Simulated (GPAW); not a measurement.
An input for GPAW 26.7.0 (BN (P6_3/mmc)):

```python
import json
import numpy as np
from gpaw.mpi import world
from gpaw.response.g0w0 import G0W0

gw = G0W0('full.gpw',
    filename='gw',
    kpts=[0, 16, 21],
    bands=(6, 10),
    ecut=90,
    nbands=69,
    integrate_gamma='WS',
    ppa=True,
    xc='rALDA',
    fxc_mode='GWG')
gw.calculate()
res = {mode: {k: v for k, v in r.items() if k != 'sigma_eskwn'}
       for mode, r in gw.all_results.items()}

if world.rank == 0:
    with open('result.json', 'w') as f:
        json.dump(res, f, default=lambda x: x.tolist())
```

The database entry behind the starting cell differs from later determinations by our own check (about 0.3 % short, minor phase), so it need not match the best structure at ambient conditions.

```sh
mpirun -n 4 gpaw python run.py
```

The stored states that it reads are on a 6×6×4 mesh. Symmetry: P6_3/mmc, No. 194, hexagonal system. The conventional cell has a = 2.498 Å, b = 2.498 Å, c = 6.636 Å, α = 90.00°, β = 90.00°, γ = 120.00°. B has 3 N at 1.44 Å nearest. N has 3 B at 1.44 Å nearest. Farther neighbours and most contacts between anions are not listed.

Estimate wall time and host memory on 4 MPI ranks of Arm Neoverse V1, shared host.

It took 95 s; on shared hardware allow 48 s to 3.2 min. Peak host memory was 1.6 GiB.

The screening grows as filled bands × empty bands × pairs of k points, times the square of the screening basis for the matrix.

[Paths, hosts, dates, memory and timing lines, banners, echoed tables and standing remarks are left out of the program output.]

[Logs are printed without paths, hosts, clocks, repeated set-up lines and the standing remarks that a program may print on its own settings, such as how far it seeks lower states.]

[Runs of the session that timed out or met a known fault of the program may be left out.]

[Hosts, paths, dates, database ids (printed as entryN), source tags and the programs' standing remarks are cut or masked in the printed files.]
